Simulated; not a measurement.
# V_Mg in LiMgVO4 (Cmcm), charge −1

One charge state (−1) of a vacancy in LiMgVO4 (Cmcm), run in a cell of 56 host atoms with 1 Mg taken out.

Program: an electronic-structure code. Level of theory: plane-wave PAW DFT, PBEsol; relaxation and single points of a defect supercell at fixed charge in a uniform background. Results are calculated unless marked as measured.

### Step 1. The starting structure

The cell holds 55 atoms: 8 Li, 7 Mg, 8 V and 32 O. Its edges and angles: a = 10.594 Å, b = 8.385 Å, c = 10.248 Å, α = 68.5°, β = 47.4°, γ = 64.1°. It derives from LiMgVO4 (space group Cmcm). Nearest the centre at fractional (0.250, 0.750, 0.750): O25 at 2.08 Å, O41 at 2.08 Å, O33 at 2.12 Å, O51 at 2.12 Å, O47 at 2.12 Å, O29 at 2.12 Å, Mg12 at 3.11 Å, Mg9 at 3.11 Å. The cell carries charge −1.

Known beforehand: the electronic dielectric constant, (3.63, 3.69, 3.60), and the static one, (12.15, 8.58, 7.38), from a response run on this crystal (DFPT, PBEsol) at that run's own cell.

The cell's shortest repeat is 8.4 Å.

The run is spin-polarised, with the moment locked to 1 μB.

### Step 2. Relaxation, PBEsol

Each atom starts 0.05 Å or so off its site in a random direction: a symmetric start keeps its symmetry, and would miss off-centre moves and Jahn–Teller distortions. Forces are taken at one point at (¼, ¼, ¼). The cell holds 1 electron more than the neutral one, with a uniform background that keeps it neutral on the whole. The electron count is odd, so at least one spin is unpaired; this run locks the moment at 1 μB.

Contents of qm1_M1.relax/input.yaml:

```yaml
crystal:
  lattice:
    - [0.0, 8.5717248, 6.22503206]
    - [5.61714234, 0.0, 6.22503206]
    - [5.61714234, 8.5717248, 0.0]
  atoms:
    - { symbol: Li, position: [0.4561773, 0.2938227, 0.2061773] }
    - { symbol: Li, position: [0.4561773, 0.2938227, 0.7061773] }
    - { symbol: Li, position: [0.9561773, 0.7938227, 0.2061773] }
    - { symbol: Li, position: [0.9561773, 0.7938227, 0.7061773] }
    - { symbol: Li, position: [0.0438227, 0.2061773, 0.2938227] }
    - { symbol: Li, position: [0.0438227, 0.2061773, 0.7938227] }
    - { symbol: Li, position: [0.5438227, 0.7061773, 0.2938227] }
    - { symbol: Li, position: [0.5438227, 0.7061773, 0.7938227] }
    - { symbol: Mg, position: [0.0, 0.5, 0.0] }
    - { symbol: Mg, position: [0.0, 0.5, 0.5] }
    - { symbol: Mg, position: [0.5, 0.0, 0.0] }
    - { symbol: Mg, position: [0.5, 0.0, 0.5] }
    - { symbol: Mg, position: [0.25, 0.75, 0.25] }
    - { symbol: Mg, position: [0.25, 0.75, 0.75] }
    - { symbol: Mg, position: [0.75, 0.25, 0.25] }
    - { symbol: Mg, position: [0.75, 0.25, 0.75] }
    - { symbol: V, position: [0.30234376, 0.44765624, 0.05234376] }
    - { symbol: V, position: [0.30234376, 0.44765624, 0.55234376] }
    - { symbol: V, position: [0.80234376, 0.94765624, 0.05234376] }
    - { symbol: V, position: [0.80234376, 0.94765624, 0.55234376] }
    - { symbol: V, position: [0.19765624, 0.05234376, 0.44765624] }
    - { symbol: V, position: [0.19765624, 0.05234376, 0.94765624] }
    - { symbol: V, position: [0.69765624, 0.55234376, 0.44765624] }
    - { symbol: V, position: [0.69765624, 0.55234376, 0.94765624] }
    - { symbol: O, position: [0.35567399, 0.61446977, 0.38553023] }
    - { symbol: O, position: [0.35567399, 0.61446977, 0.88553023] }
    - { symbol: O, position: [0.85567399, 0.11446977, 0.38553023] }
    - { symbol: O, position: [0.85567399, 0.11446977, 0.88553023] }
    - { symbol: O, position: [0.25754378, 0.99245622, 0.26235582] }
    - { symbol: O, position: [0.25754378, 0.99245622, 0.76235582] }
    - { symbol: O, position: [0.75754378, 0.49245622, 0.26235582] }
    - { symbol: O, position: [0.75754378, 0.49245622, 0.76235582] }
    - { symbol: O, position: [0.24245622, 0.50754378, 0.23764418] }
    - { symbol: O, position: [0.24245622, 0.50754378, 0.73764418] }
    - { symbol: O, position: [0.74245622, 0.00754378, 0.23764418] }
    - { symbol: O, position: [0.74245622, 0.00754378, 0.73764418] }
    - { symbol: O, position: [0.36446977, 0.10567399, 0.39432601] }
    - { symbol: O, position: [0.36446977, 0.10567399, 0.89432601] }
    - { symbol: O, position: [0.86446977, 0.60567399, 0.39432601] }
    - { symbol: O, position: [0.86446977, 0.60567399, 0.89432601] }
    - { symbol: O, position: [0.14432601, 0.88553023, 0.11446977] }
    - { symbol: O, position: [0.14432601, 0.88553023, 0.61446977] }
    - { symbol: O, position: [0.64432601, 0.38553023, 0.11446977] }
    - { symbol: O, position: [0.64432601, 0.38553023, 0.61446977] }
    - { symbol: O, position: [0.48764418, 0.26235582, 0.49245622] }
    - { symbol: O, position: [0.48764418, 0.26235582, 0.99245622] }
    - { symbol: O, position: [0.98764418, 0.76235582, 0.49245622] }
    - { symbol: O, position: [0.98764418, 0.76235582, 0.99245622] }
    - { symbol: O, position: [0.01235582, 0.23764418, 0.00754378] }
    - { symbol: O, position: [0.01235582, 0.23764418, 0.50754378] }
    - { symbol: O, position: [0.51235582, 0.73764418, 0.00754378] }
    - { symbol: O, position: [0.51235582, 0.73764418, 0.50754378] }
    - { symbol: O, position: [0.13553023, 0.39432601, 0.10567399] }
    - { symbol: O, position: [0.13553023, 0.39432601, 0.60567399] }
    - { symbol: O, position: [0.63553023, 0.89432601, 0.10567399] }
    - { symbol: O, position: [0.63553023, 0.89432601, 0.60567399] }
  supercell: [1, 1, 1]
  defects: [{ vacancy: 13 }]
total_charge: -1
basis:
  ecutwfc: 420
  xc_grid: 2
hamiltonian:
  xc: pbesol
kpoints:
  mp_grid: { grid: [1, 1, 1], shift: [0.25, 0.25, 0.25] }
magnetization:
  spin_polarized: true
  initial_magnetization: 1
  spin_locking: { lock_magnetization: hard }
scf:
  occupations: { method: fixed }
  max_iter: 100
output:
  forces: true
  charged_corrections: { epsilon: [3.63, 3.69, 3.6], static_epsilon: [12.15, 8.58, 7.38] }
relax:
  f_tol: 0.02
  max_steps: 80
  random_displacement: { amplitude: 0.05, seed: 6121 }
checkpoint:
  write: "../qm1_M1.relax.run"
  compress: false
  write_wavefunctions: true
  write_every: 100000
```

Command:

```
$ dft run input.yaml --threads 4 --pin off --max-ram 7536MiB --backend cpu --events-out ev --progress --plain --runs-dir out
```

Numbers of over 12 decimals in the logs are rounded to 6 here.

Output:

```text
[... repeated set-up lines and file paths are left out, and long positions are rounded to six places ...]
Engine: dft, aarch64-unknown-linux-gnu
Pseudopotentials: kind: paw
Pseudopotential: Li, paw, valence charge 3, recommended cutoff 420 eV (normal), Li.paw
Pseudopotential: Mg, paw, valence charge 10, recommended cutoff 420 eV (normal), Mg.paw
Pseudopotential: V, paw, valence charge 13, recommended cutoff 420 eV (normal), V.paw
Pseudopotential: O, paw, valence charge 6, recommended cutoff 420 eV (normal), O.paw
Functional definition: PBEsol
  exchange = pbesol_x
  correlation = pbesol_c
Crystal: 55 atoms, lattice volume = 599.453 Å³
Basis set: ecut = 420 eV, 11639 PW (Γ), exchange–correlation on 144×120×144 points (8 copies of the dense FFT grid, shifted against one another)
Bands: 251, of which v1, the nominal top of the filled ones, is band 196 counted from 1 (195 counted from 0)
Symmetry: 1 space group operations
k-points: 1
Non-local potential: Li, projectors of the file, l = 0: 3, l = 1: 2, l = 2: 1
Non-local potential: Mg, projectors of the file, l = 0: 3, l = 1: 2, l = 2: 1
Non-local potential: V, projectors of the file, l = 0: 3, l = 1: 2, l = 2: 3, l = 3: 1
Non-local potential: O, projectors of the file, l = 0: 2, l = 1: 2, l = 2: 1
PAW form: soft (Blöchl's): semilocal exchange-correlation on the pseudo side does not see the compensation charge
PAW frozen core: Mg, regenerated for the run's functional, and the local potential with it (the file was generated under x = pbe(κ = 0.804, μ = 0.219515), c = pbe(β = 0.066725))
PAW frozen core: V, regenerated for the run's functional, and the local potential with it (the file was generated under x = pbe(κ = 0.804, μ = 0.219515), c = pbe(β = 0.066725))
PAW frozen core: O, regenerated for the run's functional, and the local potential with it (the file was generated under x = pbe(κ = 0.804, μ = 0.219515), c = pbe(β = 0.066725))
PAW one-centre angular grid: Li, 110 points (default); XC on 64 Gauss nodes
PAW one-centre angular grid: Mg, 110 points (default); XC on 64 Gauss nodes
PAW one-centre angular grid: V, 590 points (default); XC on 64 Gauss nodes
PAW one-centre angular grid: O, 110 points (default); XC on 64 Gauss nodes
Initial density: superposition of atomic densities (chi_scale 0.1, normalization cell, long waves kept (reshape's long-wave potential 0.37 eV rms))
Starting moments: Σ|m| = 1 μB on 55 of 55 sites
Initial wavefunctions: pseudopotential atomic-orbital guess
Functional: x = pbesol(κ = 0.804, μ = 0.123457), c = pbesol(β = 0.046)
SCF iter   1: F=—  HF=-56093.328301 eV  |F-HF|=—  |Δ(HF+E_count)|=         —  Δρ=5.31e-2 (↑4.83e-2 ↓5.31e-2)  dr2=8.43e1  dr2_m=2.56e-1  M=1.000 μB ∫|m|=1.042 μB  β_m=0.30  ethr=3.10e-3  ⟨swp⟩=4.0  Hψ=1550  notcnv=0  defer=102
preconditioner: auto → Resta (q_TF=auto, 2.541 Å⁻¹)  ε∞=5.8  [insulator: Δε(μ)=0.093 eV  Ē_g=11.089 eV  n_scr=174 (ndim 8)  ℏωp=24.2 eV  f_vac=0.002  ε∞_Penn≈5.8]
spin=Collinear: Resta preconditioning applied to the charge; magnetization (m = ρ↑ − ρ↓) channel mixes plain (no charge-response kernel on spin).
SCF iter   2: F=—  HF=-56086.223524 eV  |F-HF|=—  |Δ(HF+E_count)|=    7.10e0  Δρ=3.10e-2 (↑3.02e-2 ↓3.10e-2)  dr2=1.89e1  dr2_m=1.38e-1  M=1.000 μB ∫|m|=1.071 μB  β_m=0.29  ethr=3.10e-3  ⟨swp⟩=3.0  Hψ=898  notcnv=0  defer=106
SCF iter   3: F=—  HF=-56084.066568 eV  |F-HF|=—  |Δ(HF+E_count)|=    2.16e0  Δρ=1.85e-2 (↑1.76e-2 ↓1.85e-2)  dr2=6.80e0  dr2_m=4.78e-2  M=1.000 μB ∫|m|=1.095 μB  β_m=0.44  ethr=3.10e-3  ⟨swp⟩=2.0  Hψ=727  notcnv=0  defer=102
SCF iter   4: F=—  HF=-56083.498356 eV  |F-HF|=—  |Δ(HF+E_count)|=   5.68e-1  Δρ=2.06e-2 (↑1.01e-2 ↓2.06e-2)  dr2=5.94e0  dr2_m=3.02e-1  M=1.000 μB ∫|m|=1.242 μB  β_m=0.38  ethr=1.74e-3  ⟨swp⟩=2.5  Hψ=614  notcnv=0  defer=104
SCF iter   5: F=—  HF=-56083.070504 eV  |F-HF|=—  |Δ(HF+E_count)|=   4.28e-1  Δρ=1.27e-2 (↑4.61e-3 ↓1.27e-2)  dr2=1.94e0  dr2_m=1.65e-1  M=1.000 μB ∫|m|=1.242 μB  β_m=0.40  ethr=1.52e-3  ⟨swp⟩=2.0  Hψ=548  notcnv=0  defer=106
SCF iter   6: F=—  HF=-56083.068031 eV  |F-HF|=—  |Δ(HF+E_count)|=   2.47e-3  Δρ=9.31e-3 (↑3.52e-3 ↓9.31e-3)  dr2=1.05e0  dr2_m=7.43e-2  M=1.000 μB ∫|m|=1.254 μB  β_m=0.35  ethr=4.96e-4  ⟨swp⟩=2.0  Hψ=668  notcnv=0  defer=107
SCF iter   7: F=—  HF=-56083.013240 eV  |F-HF|=—  |Δ(HF+E_count)|=   5.48e-2  Δρ=3.37e-3 (↑1.93e-3 ↓3.37e-3)  dr2=1.43e-1  dr2_m=8.46e-3  M=1.000 μB ∫|m|=1.252 μB  β_m=0.39  ethr=2.68e-4  ⟨swp⟩=1.5  Hψ=474  notcnv=0  defer=105
SCF iter   8: F=—  HF=-56083.026912 eV  |F-HF|=—  |Δ(HF+E_count)|=   1.37e-2  Δρ=2.96e-3 (↑1.53e-3 ↓2.96e-3)  dr2=1.11e-1  dr2_m=7.94e-3  M=1.000 μB ∫|m|=1.272 μB  β_m=0.39  ethr=3.65e-5  ⟨swp⟩=2.0  Hψ=601  notcnv=0  defer=107
SCF iter   9: F=—  HF=-56083.028426 eV  |F-HF|=—  |Δ(HF+E_count)|=   1.51e-3  Δρ=9.39e-4 (↑7.37e-4 ↓9.39e-4)  dr2=1.41e-2  dr2_m=6.51e-4  M=1.000 μB ∫|m|=1.278 μB  β_m=0.45  ethr=2.83e-5  ⟨swp⟩=2.0  Hψ=428  notcnv=0  defer=107
SCF iter  10: F=—  HF=-56083.032190 eV  |F-HF|=—  |Δ(HF+E_count)|=   3.76e-3  Δρ=4.05e-4 (↑3.92e-4 ↓4.05e-4)  dr2=3.53e-3  dr2_m=4.16e-5  M=1.000 μB ∫|m|=1.286 μB  β_m=0.48  ethr=3.61e-6  ⟨swp⟩=2.0  Hψ=595  notcnv=0  defer=107
SCF iter  11: F=—  HF=-56083.033916 eV  |F-HF|=—  |Δ(HF+E_count)|=   1.73e-3  Δρ=3.11e-4 (↑2.04e-4 ↓3.11e-4)  dr2=1.21e-3  dr2_m=8.98e-5  M=1.000 μB ∫|m|=1.288 μB  β_m=0.59  ethr=9.03e-7  ⟨swp⟩=2.5  Hψ=780  notcnv=0  defer=107
SCF iter  12: F=—  HF=-56083.034475 eV  |F-HF|=—  |Δ(HF+E_count)|=   5.58e-4  Δρ=1.75e-4 (↑1.56e-4 ↓1.75e-4)  dr2=6.90e-4  dr2_m=1.18e-5  M=1.000 μB ∫|m|=1.290 μB  β_m=0.50  ethr=3.10e-7  ⟨swp⟩=2.0  Hψ=678  notcnv=0  defer=107
SCF iter  13: F=—  HF=-56083.034518 eV  |F-HF|=—  |Δ(HF+E_count)|=   4.30e-5  Δρ=1.11e-4 (↑5.78e-5 ↓1.11e-4)  dr2=1.85e-4  dr2_m=9.22e-6  M=1.000 μB ∫|m|=1.290 μB  β_m=0.46  ethr=1.76e-7  ⟨swp⟩=2.0  Hψ=685  notcnv=0  defer=107
SCF iter  14: F=—  HF=-56083.034531 eV  |F-HF|=—  |Δ(HF+E_count)|=   1.40e-5  Δρ=4.18e-5 (↑3.11e-5 ↓4.18e-5)  dr2=4.46e-5  dr2_m=8.47e-7  M=1.000 μB ∫|m|=1.291 μB  β_m=0.49  ethr=4.72e-8  ⟨swp⟩=2.0  Hψ=563  notcnv=0  defer=107
SCF iter  15: F=—  HF=-56083.034548 eV  |F-HF|=—  |Δ(HF+E_count)|=   1.61e-5  Δρ=3.18e-5 (↑1.97e-5 ↓3.18e-5)  dr2=2.13e-5  dr2_m=5.18e-7  M=1.000 μB ∫|m|=1.291 μB  β_m=0.52  ethr=1.14e-8  ⟨swp⟩=2.0  Hψ=593  notcnv=0  defer=107
SCF iter  16: F=—  HF=-56083.034556 eV  |F-HF|=—  |Δ(HF+E_count)|=   8.60e-6  Δρ=5.49e-5 (↑1.77e-5 ↓5.49e-5)  dr2=3.24e-5  dr2_m=3.31e-6  M=1.000 μB ∫|m|=1.291 μB  β_m=0.44  ethr=5.45e-9  ⟨swp⟩=2.0  Hψ=601  notcnv=0  defer=107
[...]
SCF iter   3: F=—  HF=-56084.919968 eV  |F-HF|=—  |Δ(HF+E_count)|=   2.24e-5  Δρ=1.09e-4 (↑7.73e-5 ↓1.09e-4)  dr2=1.30e-4  dr2_m=6.76e-6  M=1.000 μB ∫|m|=1.287 μB  β_m=0.49  ethr=7.70e-8  ⟨swp⟩=3.0  Hψ=744  notcnv=0  defer=98
SCF iter   4: F=—  HF=-56084.919984 eV  |F-HF|=—  |Δ(HF+E_count)|=   1.63e-5  Δρ=1.05e-4 (↑4.40e-5 ↓1.05e-4)  dr2=1.43e-4  dr2_m=8.61e-6  M=1.000 μB ∫|m|=1.287 μB  β_m=0.39  ethr=3.32e-8  ⟨swp⟩=2.0  Hψ=605  notcnv=0  defer=98
SCF iter   5: F=—  HF=-56084.919959 eV  |F-HF|=—  |Δ(HF+E_count)|=   2.52e-5  Δρ=2.58e-5 (↑1.40e-5 ↓2.58e-5)  dr2=1.06e-5  dr2_m=4.58e-7  M=1.000 μB ∫|m|=1.287 μB  β_m=0.38  ethr=3.32e-8  ⟨swp⟩=2.0  Hψ=537  notcnv=0  defer=98
SCF iter   6: F=—  HF=-56084.920778 eV  |F-HF|=—  |Δ(HF+E_count)|=   8.19e-4  Δρ=1.27e-5 (↑1.01e-5 ↓1.27e-5)  dr2=2.27e-6  dr2_m=6.87e-8  M=1.000 μB ∫|m|=1.287 μB  β_m=0.53  ethr=2.70e-9  ⟨swp⟩=2.0  Hψ=484  notcnv=0  defer=98
SCF iter   7: F=—  HF=-56084.920778 eV  |F-HF|=—  |Δ(HF+E_count)|=   3.59e-7  Δρ=6.95e-6 (↑6.35e-6 ↓6.95e-6)  dr2=1.08e-6  dr2_m=4.75e-9  M=1.000 μB ∫|m|=1.287 μB  β_m=0.47  ethr=5.81e-10  ⟨swp⟩=2.0  Hψ=597  notcnv=0  defer=98
iter 8 did not close the SCF: its close was put off for a magnetic moment that had not settled (scf_convergence_deferred on its scf_iter line)
SCF iter   8: F=-56084.920778 eV  HF=-56084.920778 eV  |F-HF|=2.65e-8  |Δ(HF+E_count)|=   1.62e-8  Δρ=2.34e-6 (↑2.03e-6 ↓2.34e-6)  dr2=9.38e-8  dr2_m=3.82e-9  M=1.000 μB ∫|m|=1.287 μB  β_m=0.57  ethr=2.56e-11  ⟨swp⟩=3.0  Hψ=1540  notcnv=0
iter 9 did not close the SCF: its close was put off for a magnetic moment that had not settled (scf_convergence_deferred on its scf_iter line)
SCF iter   9: F=-56084.920778 eV  HF=-56084.920778 eV  |F-HF|=3.68e-8  |Δ(HF+E_count)|=   4.63e-8  Δρ=1.75e-6 (↑1.60e-6 ↓1.75e-6)  dr2=6.83e-8  dr2_m=1.27e-9  M=1.000 μB ∫|m|=1.287 μB  β_m=0.53  ethr=2.40e-11  ⟨swp⟩=1.5  Hψ=1236  notcnv=0
iter 10 did not close the SCF: its close was put off for a magnetic moment that had not settled (scf_convergence_deferred on its scf_iter line)
SCF iter  10: F=-56084.920778 eV  HF=-56084.920778 eV  |F-HF|=4.47e-9  |Δ(HF+E_count)|=   3.09e-9  Δρ=9.80e-7 (↑7.30e-7 ↓9.80e-7)  dr2=1.70e-8  dr2_m=5.61e-10  M=1.000 μB ∫|m|=1.287 μB  β_m=0.53  ethr=1.75e-11  ⟨swp⟩=1.5  Hψ=1176  notcnv=0
SCF iter  11: F=-56084.920778 eV  HF=-56084.920778 eV  |F-HF|=1.39e-9  |Δ(HF+E_count)|=   4.42e-9  Δρ=4.05e-7 (↑3.71e-7 ↓4.05e-7)  dr2=3.74e-9  dr2_m=4.72e-11  M=1.000 μB ∫|m|=1.287 μB  ethr=4.34e-12  ⟨swp⟩=1.0  Hψ=1105  notcnv=0
SCF 7 converged in 11 iterations: F = -56084.920778 eV  dr2 = 3.74e-9
relax step   7: F+E_penalty+E_count = -56084.92077836 eV  Δ(F+E_penalty+E_count) = -2.227e-4 eV  max|allowed force component| = 1.266e-2 eV/Å  Δτ_max = 0.0082 Å  (11 SCF iters, accepted)
NSCF: frozen V_eff on 1 k-points
the band table was solved once a step of the walk had ended and its energy, with any forces and stress, was formed, with the checks that follow a solve (2093 applications of the Hamiltonian). They found nothing against the state; [...]
SCF converged after 11 iterations
Stability checked in part: among states of this total moment the steps that led to this state did not find it unstable. No probe was made; neither looks for a lower state of another moment (fixed_total_moment; see scf.lower_state_search)
Magnetization: 1.0000 μB (196.0000 up, 195.0000 down)
Absolute magnetization: 1.2882 μB (∫|ρ↑−ρ↓|, with the PAW one-centre terms)
Spin contamination: 0.0037 ħ² per cell (⟨S²⟩ above its minimum at these occupations)
Per-site moments (μB) at R_I (Å): [(-0.000127879, 0.786688), (-0.000244797, 0.794951), (-0.000247007, 0.793335), [... 52 left out ...]
Free energy (F): -56084.920778 eV
Harris-Foulkes:  -56084.920778 eV  (|F-HF|=1.39e-9)
Internal energy: -56084.920778 eV  (E = F + TS)
E sigma→0 (E₀):  -56084.920778 eV
Fermi energy:    4.850708 (↑ 4.831611, ↓ 4.850708) eV
--- Per-component energies (eV) ---
  E_band       = -5638.703032
  E_kinetic    = 9025.629995
  E_local      = -35946.513287  (includes V_loc(G=0)·N_el)
  E_nonlocal   = 1562.574489
  E_hartree    = 13693.675117
  E_xc         = -3667.782808
  E_vxc        = -4700.007512  (∫ρ·V_xc dr)
  E_paw        = -15671.123623  (= ΣΔE_a)
  E_vpaw       = -2967.817922  (= ΣTr[D̂ρ^β])
  E_aug_tail   = 0.080935  (compensation charges beyond the density's cutoff)
  E_ewald      = -25084.200278
  E_core_change = 2.738682  (= ΣΔE_core)
  E_smearing   = -0.000000  (= −TS)
  E_closure    = -0.000000  (closes the sum)
  E_deformation_potential = -15.270058  (in the stress; not in F)
  Σ components = -56084.920778   (vs F -56084.920778, Δ=0.00e0)
--- Forces (eV/Å), atoms counted from 1 ---
  atom   1  Li    -0.00031334    -0.00032625     0.00112452
  atom   2  Li    -0.00378593     0.00227296    -0.00742518
  [... 1 atom left out ...]
  atom   4  Li     0.00002357     0.00215477    -0.00265102
  [... 3 atoms left out ...]
  atom   8  Li     0.00087380    -0.00211567     0.00271117
  atom   9  Mg    -0.00637300    -0.00794265    -0.00820487
  [... 2 atoms left out ...]
  atom  12  Mg     0.00613704     0.00666674     0.00917131
  [... 12 atoms left out ...]
  atom  25  O     -0.00095545     0.00138613     0.00271961
  [... 3 atoms left out ...]
  atom  29  O      0.00018986    -0.00358957     0.00004794
  [... 3 atoms left out ...]
  atom  33  O      0.00026737     0.00302421     0.00027915
  [... 7 atoms left out ...]
  atom  41  O     -0.00118142    -0.00280944    -0.00159516
  [... 5 atoms left out ...]
  atom  47  O      0.00043750     0.00128508     0.00154210
  [... 3 atoms left out ...]
  atom  51  O     -0.00104690    -0.00182908    -0.00043832
  [... 4 atoms left out ...]
  max |Σ_I F_I| component: 4.76e-6 eV/Å
--- Charged-cell corrections in eV (Makov–Payne, q = -1.000 e, ε = [12.150, 8.580, 7.380]) ---
  F (periodic)     = -56084.920778  (uncorrected; the corrections below are reported, never added to it)
  E_corr1          = +0.266744  (monopole, q²α_M/2ε̄L, of the cell on which ε is isotropic)
  F Makov-Payne    = -56084.654034  (F + E_corr1; no measured alignment; for a localised charge, not one spread in a band: unchecked)
  no potential alignment in this run, which stands beside a crystal: run the host's input off dft write-host-input, and read the two finished runs by dft place-levels (neither reads a slab, a wire or a sheet, whose cell leaves a vacuum)
--- Band table (eV) ---
  k-point 0 ↑: bands = ["-67.2102", "-67.1992", "-67.0949", "-67.0664", [... 243 left out ...] "14.7792", "14.9206", "14.9818", "15.2347"]
  k-point 0 ↓: bands = ["-67.2105", "-67.1994", "-67.0948", "-67.0665", [... 243 left out ...] "14.7953", "14.9270", "15.0026", "15.2479"]
--- Relaxed structure (7 steps of the walk, 7 accepted, 0 SCFs on fresh bases) ---
  F+E_penalty+E_count = -56084.92077836 eV   max|allowed force component| = 1.266e-2 eV/Å
  atoms:
    - { symbol: Li, position: [0.456601, 0.288082, 0.211801] }
    - { symbol: Li, position: [0.452376, 0.299803, 0.707231] }
    [... 1 atom left out ...]
    - { symbol: Li, position: [0.955814, 0.789708, 0.708997] }
    [... 3 atoms left out ...]
    - { symbol: Li, position: [0.545213, 0.710193, 0.790754] }
    - { symbol: Mg, position: [0.007399, 0.503313, -0.003483] }
    [... 2 atoms left out ...]
    - { symbol: Mg, position: [0.493490, -0.003328, 0.503388] }
    [... 12 atoms left out ...]
    - { symbol: O, position: [0.368707, 0.607599, 0.890947] }
    [... 3 atoms left out ...]
    - { symbol: O, position: [0.261398, 1.015929, 0.759366] }
    [... 3 atoms left out ...]
    - { symbol: O, position: [0.239479, 0.484077, 0.740516] }
    [... 7 atoms left out ...]
    - { symbol: O, position: [0.132077, 0.892569, 0.608993] }
    [... 5 atoms left out ...]
    - { symbol: O, position: [0.964283, 0.759174, 1.016109] }
    [... 3 atoms left out ...]
    - { symbol: O, position: [0.536566, 0.740833, 0.483787] }
    [... 4 atoms left out ...]
```

Run time: 2.4 min. Hardware: 4 threads of Arm Neoverse V1, shared host; peak memory 2 GiB.

Relaxation path:

```tsv
step	energy less that of the first step (eV)	largest force component (eV/Å)
1	0.0000	3.6462
2	-1.3510	1.9521
3	-1.6521	0.9869
4	-1.8602	0.2128
5	-1.8840	0.0733
6	-1.8860	0.0261
7	-1.8862	0.0127
```

The atoms that moved most (Å, from the sites as typed, ahead of the random displacement, the mean shift of all atoms taken out):

```tsv
atom	dx	dy	dz	length
O47	0.115	-0.001	-0.168	0.204
O33	-0.115	-0.004	-0.168	0.203
O51	-0.115	0.001	0.168	0.203
O29	0.115	0.004	0.167	0.203
O41	0.009	-0.155	-0.035	0.159
O25	-0.008	0.155	0.035	0.159
O49	0.005	-0.075	0.002	0.076
O45	-0.006	0.075	-0.002	0.075
```

The largest force component ends at 0.0127 eV/Å, within the tolerance of 0.02 eV/Å. The energy fell by 1.89 eV, counted from the randomly displaced start.

The atoms nearest to the centre after the run:

```tsv
atom	distance (Å)
O41	2.225
O25	2.231
O47	2.320
O33	2.320
O29	2.325
O51	2.325
Mg9	3.046
Mg12	3.051
```

(Part 1 of 2 ends here.)

[Logs are printed without paths, hosts, clocks, repeated set-up lines and the standing remarks that a program may print on its own settings, such as how far it seeks lower states.]

[Hosts, paths, dates, database ids (printed as entryN), source tags and the programs' standing remarks are cut or masked in the printed files.]

[A defect's name tells the site on which it was built; relaxed atoms can leave that site.]

[For some hosts the program warned that the k-mesh of the response run may be too coarse for force constants and the static dielectric constant; such warnings are not shown here.]
